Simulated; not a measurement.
# AlAs (F-43m): optical mode 1 T2, singlet against strain, fitted and tested on a withheld row

System: AlAs (F-43m), 1 Al and 1 As in the cell. From the study “AlAs (F-43m) under biaxial strain in the (001) plane”.

Method: DFT PBE, scalar-relativistic, plane waves, PAW; PAW set soft_1. Settings shared by all rows: cutoff 420 eV. With the field response the log warns that the k mesh is coarse for the force constants too, so the frequencies are to be taken as unconverged. These are harmonic frequencies at zero temperature: anharmonic shifts, linewidths and thermal expansion are left out. Only the zone centre was solved, so an instability at another wavevector cannot show here.

Without the LO-TO term; optical modes are counted from below at rest and tracked from member to member by their patterns, and modes that stay within 0.3 cm⁻¹ of each other stand once; labels, where given, are those at rest; the edges not held and the atoms are relaxed in each cell.

Computed values, one withheld:

| strain (%) | optical mode 1 T2, singlet (cm⁻¹) |
| --- | --- |
| -4 | 367.38 |
| -3 | 361.73 |
| -2 | 356.18 |
| -1 | 350.73 |
| 0 | 345.39 |
| 1 | 340.12 |
| 2 | ? |
| 3 | 329.93 |
| 4 | 324.95 |

Q: What optical mode 1 T2, singlet should the row at strain = 2 % hold? Fit a suitable law to the other rows.

**Law.** A mode that keeps its pattern shifts smoothly with strain, linearly at first; a cubic holds the slope and its change. In symbols, ω = c0 + c1 x + c2 x² + c3 x³, x in %, with optical mode 1 T2, singlet in cm⁻¹.

**Fit.** Least squares on 8 rows gives c0 = 345.383, c1 = -5.2991, c2 = 0.04907 and c3 = -2.6346e-4.

| strain (%) | computed | fit | computed − fit |
| --- | --- | --- | --- |
| -4 | 367.38 | 367.381 | -0.001 |
| -3 | 361.73 | 361.729 | 0.001 |
| -2 | 356.18 | 356.180 | 0.000 |
| -1 | 350.73 | 350.731 | -0.001 |
| 0 | 345.39 | 345.383 | 0.007 |
| 1 | 340.12 | 340.133 | -0.013 |
| 3 | 329.93 | 329.920 | 0.010 |
| 4 | 324.95 | 324.955 | -0.005 |

At zero strain the mode shifts by -5.3 cm⁻¹, or -1.53 %, for each percent of strain.

**Prediction.** At strain = 2 % the law predicts 334.979 cm⁻¹. The computed value is 334.99 cm⁻¹, 0.011 above the prediction (under 0.1 % of it). The row lies between fitted rows, so this is an interpolation. The miss is 1.7 times the rms residual of the fit, 0.006.

Wall times in the study that this comes from, which may hold more runs than are used here (PBE, AlAs, 2 atoms, cutoff 420 eV), all on 4 threads of Intel Xeon Platinum 8375C at 2.90GHz (Ice Lake), shared host:

| run | k-mesh | runs | wall time |
| --- | --- | --- | --- |
| cell relaxation | 8×8×8 | 1 | 2.3 s |
| cell relaxation | 12×12×12 | 9 | 2.2 to 12 s each |
| DFPT phonons | 12×12×12 | 9 | 27 s to 1.9 min each |

[Hosts, paths, dates, database ids (printed as entryN), source tags and the programs' standing remarks are cut or masked in the printed files.]
